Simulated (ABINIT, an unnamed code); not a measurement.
# LiH (Fm-3m): G0W0 with ABINIT, start to end, part 2 of 2

How does a plane-wave GW calculation on LiH (Fm-3m) run from the first input to the gap?

ABINIT 10.8.3.22 (patched build); PBE and many-body steps on it, plane waves. Known limits of the many-body steps: not at the basis limit.

So far. Step 2 (Ground state): The gap is direct, at (0.500, 0.500, 0.000). Step 3 (Bands along the symmetry lines): The gap is 3.022 eV, as in the run before at this level.

The database entry behind the starting cell differs from later determinations by our own check (the deuteride, about 0.2 % short), so it need not match the best structure at ambient conditions.

### Step 4. Empty states on the mesh, 6×6×6 mesh, 120 bands

Level of this step: DFT, PBE, plane waves, norm-conserving pseudopotentials (ABINIT).

The sums over transitions need many empty states on a uniform mesh; this step solves for them.

Input file run.abi:

```
acell 3*1.0 Angstrom
rprim 
  -0.000000000000 2.036750000000 2.036750000000
  2.036750000000 -0.000000000000 2.036750000000
  2.036750000000 2.036750000000 -0.000000000000
ntypat 2
znucl 3 1
natom 2
typat 1 2
xred 
  0.000000000000 0.000000000000 0.000000000000
  0.500000000000 0.500000000000 0.500000000000
pp_dirpath "pseudos"
pseudos "Li.upf, H.upf"
ecut 33
ngkpt 6 6 6
nshiftk 1
shiftk 0 0 0
kptopt 1
chksymbreak 0
iscf -2
irdden 1
istwfk *1
nband 120
nbdbuf 10
tolwfr 1e-09
nstep 60
prtvol 0
indata_prefix "in"
outdata_prefix "out"
tmpdata_prefix "tmp"
```

On the command line:

```sh
$ abinit run.abi > log
```

Numbers of over 12 decimals in the logs are rounded to 6 here.

The log of the run:

```text
.Version 10.8.3.22 of ABINIT. v10.8.2 released Aug 2026.

 Symmetries : space group Fm -3 m (#225); Bravais cF (face-center cubic)
[... echo of the input left out ...]
== DATASET  1 ==================================================================
-   mpi_nproc: 1, omp_nthreads: -1 (-1 if OMP is not activated)

--- !DatasetInfo
iteration_state: {dtset: 1, }
dimensions: {natom: 2, nkpt: 16, mband: 120, nsppol: 1, nspinor: 1, nspden: 1, mpw: 1056, }
cutoff_energies: {ecut:  33.0, pawecutdg:  -1.0, }
electrons: {nelect:   4.00000000E+00, charge:   0.00000000E+00, occopt:   1.00000000E+00, tsmear:   1.00000000E-02, }

 Real(R)+Recip(G) space primitive vectors, cartesian coordinates (Bohr,Bohr^-1):
 R(1)=  0.0000000  3.8488997  3.8488997  G(1)= -0.1299073  0.1299073  0.1299073
 R(2)=  3.8488997  0.0000000  3.8488997  G(2)=  0.1299073 -0.1299073  0.1299073
 R(3)=  3.8488997  3.8488997  0.0000000  G(3)=  0.1299073  0.1299073 -0.1299073
 Unit cell volume ucvol=  1.1403542E+02 bohr^3
 Angles (23,13,12)=  6.00000000E+01  6.00000000E+01  6.00000000E+01 degrees

 getcut: wavevector=  0.0000  0.0000  0.0000  ngfft=  30  30  30
         ecut(hartree)=     33.000   => boxcut(ratio)=   2.13368

--- Pseudopotential description ------------------------------------------------
- Li Generated using ONCVPSP code by D. R. Hamann
-  3.00000   3.00000  171031                  znucl, zion, pspdat
12 -101130 1 -1 1944                          pspcod,pspxc,lmax,lloc,mmax
     nproj     2     2
  pspatm : epsatm=    2.74360059
         --- l  ekb(1:nproj) -->
             0   -4.951544   -1.544797
             1   -2.250661   -0.474685
 pspatm: atomic psp has been read  and splines computed

- H Generated using ONCVPSP code by D. R. Hamann
-  1.00000   1.00000  171031                  znucl, zion, pspdat
12 -101130 1 -1 1166                          pspcod,pspxc,lmax,lloc,mmax
     nproj     2     1
  pspatm : epsatm=    0.36186929
         --- l  ekb(1:nproj) -->
             0   -1.701123   -0.534484
             1   -0.503321
 pspatm: atomic psp has been read  and splines computed

--------------------------------------------------------------------------------

================================================================================
 prteigrs : about to open file out_EIG
 Non-SCF case, kpt    1 (  0.00000  0.00000  0.00000), residuals and eigenvalues=
  1.03E-10  6.72E-10  1.49E-11  8.94E-12  2.85E-11  8.66E-10  1.84E-11  7.37E-11
  7.57E-10  4.00E-12  1.03E-11  9.19E-12  7.48E-12  1.15E-11  1.50E-11  2.05E-11
  3.93E-11  3.69E-11  3.38E-11  9.36E-12  2.74E-11  3.57E-11  1.54E-11  4.27E-11
[...]
-1.6408E+00 -2.0586E-01  5.5593E-01  6.2682E-01  6.2682E-01  6.2682E-01
  7.9790E-01  7.9790E-01  7.9790E-01  8.5133E-01  1.0131E+00  1.0131E+00
  1.0131E+00  1.0946E+00  1.0946E+00  1.6082E+00  2.2098E+00  2.2098E+00
[...]
6.4280E+00  6.4437E+00  6.4437E+00  6.4437E+00  6.4542E+00  7.3106E+00
  7.5282E+00  7.5283E+00  7.5305E+00  7.6260E+00  7.6288E+00  7.6571E+00
 prteigrs : prtvol=0 or 1, do not print more k-points.

--- !ResultsGS
iteration_state: {dtset: 1, }
comment   : Summary of ground state results
lattice_vectors:
- [ -0.0000000,   3.8488997,   3.8488997, ]
- [  3.8488997,  -0.0000000,   3.8488997, ]
- [  3.8488997,   3.8488997,  -0.0000000, ]
lattice_lengths: [   5.44317,    5.44317,    5.44317, ]
lattice_angles: [ 60.000,  60.000,  60.000, ] # degrees, (23, 13, 12)
lattice_volume:   1.1403542E+02
convergence: {deltae:  0.000E+00, res2:  0.000E+00, residm:  9.976E-10, diffor:  0.000E+00, }
etotal    :  -7.81769999E+00
entropy   :   0.00000000E+00
fermie    :  -1.27892219E-02
cartesian_stress_tensor: null
pressure_GPa: null
xred      :
- [  0.0000E+00,   0.0000E+00,   0.0000E+00, Li]
- [  5.0000E-01,   5.0000E-01,   5.0000E-01,  H]
cartesian_forces: null
force_length_stats: {min: null, max: null, mean: null, }

 Integrated electronic density in atomic spheres:
 ------------------------------------------------
 Atom  Sphere_radius  Integrated_density
    1        2.00000          2.24993717
    2        2.00000          1.27207296
================================================================================

 ----iterations are completed or convergence reached----

 Mean square residual over all n,k,spin=   23.743E-11; max=  99.761E-11
 reduced coordinates (array xred) for    2 atoms
       0.000000000000      0.000000000000      0.000000000000
       0.500000000000      0.500000000000      0.500000000000

 cartesian coordinates (angstrom) at end:
    1      0.000000     0.000000     0.000000
    2      2.036750     2.036750     2.036750
 length scales=  1.889726125908  1.889726125908  1.889726125908 bohr
              =  1.000000000000  1.000000000000  1.000000000000 angstroms
 prteigrs : about to open file out_EIG
 Eigenvalues (hartree) for nkpt=  16  k points:
 kpt#   1, nband=120, wtk=  0.00463, kpt=  0.0000  0.0000  0.0000 (reduced coord)
[...]
6.41402    6.41402    6.41402    6.42799    6.42799    6.44372    6.44372    6.44372
   6.45425    7.31056    7.52815    7.52833    7.53046    7.62600    7.62881    7.65710
 prteigrs : prtvol=0 or 1, do not print more k-points.

== END DATASET(S) ==============================================================
================================================================================

 -outvars: echo values of variables after computation  --------
            nband         120
             nkpt          16
          spgroup         225
 [... the other variables as echoed above ...]

 Calculation completed.
```

This step gave:

```yaml
gap: 3.022 eV
k_of_the_valence_top: 0.5, 0.5, 0
k_of_the_conduction_bottom: 0.5, 0.5, 0
least_direct_gap: 3.022 eV
k_points_computed: 16
lowest_point_of_the_top_converged_band_above_the_valence_top: 175.6906 eV
```

On this mesh the gap is 3.022 eV.

### Step 5. Screening, 6×6×6 mesh, 110 bands, screening to 217.7 eV

The RPA dielectric matrix is built and inverted for each q.

This step: RPA screening on PBE, plane waves, norm-conserving pseudopotentials.

run.abi: that of step 4 with these lines changed.

```diff
@@ -20,10 +20,11 @@
 chksymbreak 0
-iscf -2
-irdden 1
 istwfk *1
-nband 120
-nbdbuf 10
-tolwfr 1e-09
-nstep 60
-prtvol 0
+occopt 1
+irdwfk 1
+optdriver 3
+nband 110
+ecuteps 8
+inclvkb 2
+awtr 1
+symchi 1
 indata_prefix "in"
```

On the command line:

```sh
$ abinit run.abi > log
```

The log of the run:

```text
.Version 10.8.3.22 of ABINIT. v10.8.2 released Aug 2026.

 Symmetries : space group Fm -3 m (#225); Bravais cF (face-center cubic)
[... echo of the input left out ...]
== DATASET  1 ==================================================================
-   mpi_nproc: 1, omp_nthreads: -1 (-1 if OMP is not activated)

--- !DatasetInfo
iteration_state: {dtset: 1, }
dimensions: {natom: 2, nkpt: 16, mband: 110, nsppol: 1, nspinor: 1, nspden: 1, mpw: 1056, }
cutoff_energies: {ecut:  33.0, pawecutdg:  -1.0, }
electrons: {nelect:   4.00000000E+00, charge:   0.00000000E+00, occopt:   1.00000000E+00, tsmear:   1.00000000E-02, }

 SCREENING: Calculation of the susceptibility and dielectric matrices

 Based on a program developped by R.W. Godby, V. Olevano, G. Onida, and L. Reining.
 Incorporated in ABINIT by V. Olevano, G.-M. Rignanese, and M. Torrent.
.Using double precision arithmetic ; gwpc =  8

[... cell and pseudopotentials left out ...]
--------------------------------------------------------------------------------

 ==== K-mesh for the wavefunctions ====
 Number of points in the irreducible wedge :    16
[... list of points left out ...]
 Together with 48 symmetry operations and time-reversal symmetry
 yields   216 points in the full Brillouin Zone.

 ==== Q-mesh for the screening function ====
 Number of points in the irreducible wedge :    16
[... list of points left out ...]
 Together with 48 symmetry operations and time-reversal symmetry
 yields   216 points in the full Brillouin Zone.

 setmesh: FFT mesh size selected  =    24x   24x   24
          total number of points  =        13824

 vcoul_init : cutoff-mode = AUXILIARY_FUNCTION
 q-points for optical limit:   1
     1)      0.000010    0.000020    0.000030

- screening: taking advantage of time-reversal symmetry
- Maximum band index for partially occupied states nbvw = 2
- Remaining bands to be divided among processors   nbcw = 108
- Number of bands treated by each node ~108

 Number of electrons calculated from density =    4.0000; Expected =    4.0000
 average of density, n =  0.035077
 r_s =    1.8951
 omega_plasma =   18.0662 [eV]

 calculating chi0 at frequencies [eV] :
  1    0.000000E+00    0.000000E+00
  2    0.000000E+00    1.806615E+01

--------------------------------------------------------------------------------
  q-point number  1        q = ( 0.000000, 0.000000, 0.000000) [r.l.u.]
--------------------------------------------------------------------------------
[... chi0 elements left out ...]
 For q-point:  0.000010 0.000020 0.000030
  dielectric constant =   4.1825
  dielectric constant without local fields =   4.5879

  Average fulfillment of the sum rule on Im[epsilon] for q-point    1 :     94.81  [%]
[... wings left out ...]
  q-point number  2        q = ( 0.166667, 0.000000, 0.000000) [r.l.u.]
--------------------------------------------------------------------------------
[... chi0 elements left out ...]
  Average fulfillment of the sum rule on Im[epsilon] for q-point    2 :    100.60  [%]

 [... 14 further q-points ...]
```

Hardware: 1 MPI rank.

Numbers from this step:

- ε∞ with local fields, on this mesh, along the program's q direction: 4.183
- the same without local fields: 4.588
- plasma frequency: 18.07 eV
- plane waves in the screening matrix: 137

Local fields lower ε∞ by 9 %.

### Step 6. Self-energy, 6×6×6 mesh, 110 bands, screening to 217.7 eV

The self-energy is evaluated for the states that the input lists, and the levels follow from it, in one-shot runs by the linearised quasiparticle equation.

This step: G0W0 on PBE, plane waves, norm-conserving pseudopotentials.

run.abi: that of step 5 with these lines changed.

```diff
@@ -23,8 +23,17 @@
 irdwfk 1
-optdriver 3
+optdriver 4
 nband 110
+gwcalctyp 0
+ecutsigx 33
+symsigma 1
+nkptgw 2
+kptgw 
+  0.5000000000 0.5000000000 0.0000000000
+  0.0000000000 0.0000000000 0.0000000000
+bdgw 
+  1 5
+  1 6
 ecuteps 8
-inclvkb 2
-awtr 1
-symchi 1
+irdscr 1
+ppmodel 1
 indata_prefix "in"
```

On the command line:

```sh
$ abinit run.abi > log
```

The log of the run:

```text
.Version 10.8.3.22 of ABINIT. v10.8.2 released Aug 2026.

 Symmetries : space group Fm -3 m (#225); Bravais cF (face-center cubic)
[... echo of the input left out ...]
== DATASET  1 ==================================================================
-   mpi_nproc: 1, omp_nthreads: -1 (-1 if OMP is not activated)

--- !DatasetInfo
iteration_state: {dtset: 1, }
dimensions: {natom: 2, nkpt: 16, mband: 110, nsppol: 1, nspinor: 1, nspden: 1, mpw: 1056, }
cutoff_energies: {ecut:  33.0, pawecutdg:  -1.0, }
electrons: {nelect:   4.00000000E+00, charge:   0.00000000E+00, occopt:   1.00000000E+00, tsmear:   1.00000000E-02, }

 SIGMA: Calculation of the GW corrections

 Based on a program developped by R.W. Godby, V. Olevano, G. Onida, and L. Reining.
 Incorporated in ABINIT by V. Olevano, G.-M. Rignanese, and M. Torrent.
.Using double precision arithmetic ; gwpc =  8

[... cell and pseudopotentials left out ...]
--------------------------------------------------------------------------------

 ==== K-mesh for the wavefunctions ====
 Number of points in the irreducible wedge :    16
[... list of points left out ...]
 Together with 48 symmetry operations and time-reversal symmetry
 yields   216 points in the full Brillouin Zone.

 ==== Q-mesh for screening function ====
 Number of points in the irreducible wedge :    16
[... list of points left out ...]
 Together with 48 symmetry operations and time-reversal symmetry
 yields   216 points in the full Brillouin Zone.

 vcoul_init : cutoff-mode = AUXILIARY_FUNCTION
 q-points for optical limit:   1
     1)      0.000010    0.000020    0.000030
 setmesh: FFT mesh size selected  =    30x   30x   30
          total number of points  =        27000

 Number of electrons calculated from density =    4.0000; Expected =    4.0000
 average of density, n =  0.035077
 r_s =    1.8951
 omega_plasma =   18.0662 [eV]

 === KS Band Gaps ===
  >>>> For spin  1
   Minimum direct gap =   3.0221 [eV], located at k-point      :   0.5000  0.5000  0.0000
   Fundamental gap    =   3.0221 [eV], Top of valence bands at :   0.5000  0.5000  0.0000
                                       Bottom of conduction at :   0.5000  0.5000  0.0000
 SIGMA fundamental parameters:
 PLASMON POLE MODEL  1
 number of plane-waves for SigmaX                 1037
 number of plane-waves for SigmaC and W            137
 number of plane-waves for wavefunctions          1037
 number of bands                                   110
 number of independent spin polarizations            1
 number of spinorial components                      1
 number of k-points in IBZ                          16
 number of q-points in IBZ                          16
 number of symmetry operations                      48
 number of k-points in BZ                          216
 number of q-points in BZ                          216
 number of frequencies for dSigma/dE                 9
 frequency step for dSigma/dE [eV]                0.25
 number of omega for Sigma on real axis              0
 max omega for Sigma on real axis  [eV]           0.00
 zcut for avoiding poles [eV]                     0.10

 EPSILON^-1 parameters (SCR file):
 dimension of the eps^-1 matrix on file            137
 dimension of the eps^-1 matrix used               137
 number of plane-waves for wavefunctions          1037
 number of bands                                   110
 number of q-points in IBZ                          16
 number of frequencies                               2
 number of real frequencies                          1
 number of imag frequencies                          1

 matrix elements of self-energy operator (all in [eV])

 Perturbative Calculation

--- !SelfEnergy_ee
iteration_state: {dtset: 1, }
kpoint     : [   0.500,    0.500,    0.000, ]
spin       : 1
KS_gap     :    3.022
QP_gap     :    4.942
Delta_QP_KS:    1.920
data: !SigmaeeData |
     Band     E0 <VxcDFT>   SigX SigC(E0)      Z dSigC/dE  Sig(E)    E-E0       E
        1 -44.599 -25.708 -39.768   5.414   0.770  -0.299 -32.363  -6.655 -51.254
        2  -0.348 -11.307 -14.604   1.467   0.771  -0.298 -12.717  -1.410  -1.758
        3   2.674  -7.646  -3.654  -3.363   0.810  -0.235  -7.137   0.510   3.184
        4  10.239  -8.235  -2.665  -4.544   0.781  -0.281  -7.434   0.801  11.040
        5  10.239  -8.235  -2.665  -4.544   0.781  -0.281  -7.434   0.801  11.040

--- !SelfEnergy_ee
iteration_state: {dtset: 1, }
kpoint     : [   0.000,    0.000,    0.000, ]
spin       : 1
KS_gap     :   20.729
QP_gap     :   22.842
Delta_QP_KS:    2.112
data: !SigmaeeData |
     Band     E0 <VxcDFT>   SigX SigC(E0)      Z dSigC/dE  Sig(E)    E-E0       E
        1 -44.649 -25.626 -39.706   5.392   0.766  -0.305 -32.282  -6.656 -51.305
        2  -5.602  -9.916 -15.613   3.380   0.712  -0.405 -11.565  -1.649  -7.250
        3  15.128 -11.719  -4.658  -6.360   0.661  -0.512 -11.255   0.463  15.591
        4  17.057  -8.963  -2.437  -5.474   0.695  -0.438  -8.232   0.732  17.788
        5  17.057  -8.963  -2.437  -5.474   0.695  -0.438  -8.232   0.732  17.788
        6  17.057  -8.963  -2.437  -5.474   0.695  -0.438  -8.232   0.732  17.788

== END DATASET(S) ==============================================================
================================================================================

 -outvars: echo values of variables after computation  --------
           etotal      0.0000000000E+00
            nband         110
             nkpt          16
          spgroup         225
 [... the other variables as echoed above ...]

 Calculation completed.
```

Numbers from this step:

```
G0W0 gap on the points computed              : 4.942 eV
starting gap on the mesh                     : 3.022 eV
k of the valence top                         : 0.5, 0.5, 0
k of the conduction bottom                   : 0.5, 0.5, 0
Z at the valence top                         : 0.771
Z at the conduction bottom                   : 0.81
least direct G0W0 gap on the computed points : 4.942 eV
```

The gap on the mesh goes from 3.02 eV to 4.94 eV, a correction of +1.92 eV.

Limits: finite bands, cutoff and mesh. v1 is the top filled band, c1 the lowest empty one. The levels before and after the correction (eV, zero at the valence-band top of each column):

```tsv
	conduction bottom	valence top
Kohn-Sham	3.02	0.00
G0W0	4.94	0.00
```

```tsv
	level	energy (eV)
Kohn-Sham	(0.5 0.5 0) v2	-44.251
Kohn-Sham	(0.5 0.5 0) v1	0.000
Kohn-Sham	(0.5 0.5 0) c1	3.022
Kohn-Sham	(0.5 0.5 0) c2-c3	10.587
G0W0	(0.5 0.5 0) v2	-49.496
G0W0	(0.5 0.5 0) v1	0.000
G0W0	(0.5 0.5 0) c1	4.942
G0W0	(0.5 0.5 0) c2-c3	12.798
```

### Step 8. Outcome

| Quantity | Value |
| --- | --- |
| PBE gap | 3.02 eV, direct |
| G0W0 gap on the mesh | 4.94 eV |
| GW settings | 6×6×6 mesh, 110 bands, screening to 217.7 eV, Godby-Needs plasmon pole |
| known limits | not at the basis limit |

**Reading.** G0W0 moves the gap on the mesh from 3.02 eV to 4.94 eV (+1.92 eV), with Z of 0.77 and 0.81 at the edges. Local fields lower the RPA ε∞ on this mesh from 4.59 to 4.18. Only 2 of the mesh's irreducible points were corrected, so a valley elsewhere could overtake. The dearest step here is «screening». Bands and cutoff are finite, so the gap is not at the basis limit. The miss can reach some tenths of an eV and take either sign; the mesh is an error of its own. In the G0W0 run levels were corrected at 2 k points alone, so a gap called «on the mesh» is the least over those, and an edge elsewhere would be missed.

[Paths, hosts, dates, memory and timing lines, banners, echoed tables and standing remarks are left out of the program output.]

[Logs are printed without paths, hosts, clocks, repeated set-up lines and the standing remarks that a program may print on its own settings, such as how far it seeks lower states.]

[Runs of the session that timed out or met a known fault of the program may be left out.]

[Hosts, paths, dates, database ids (printed as entryN), source tags and the programs' standing remarks are cut or masked in the printed files.]

[G0W0 gaps are taken among the corrected bands and points alone; a level outside them can change the order at an edge.]

[Where the unnamed code stands beside ABINIT at settings called matched, ABINIT's density can come from a denser mesh and the files from another edition; pairs whose starting gaps differed by over 0.03 eV were left out, so agreement reads better than it is.]
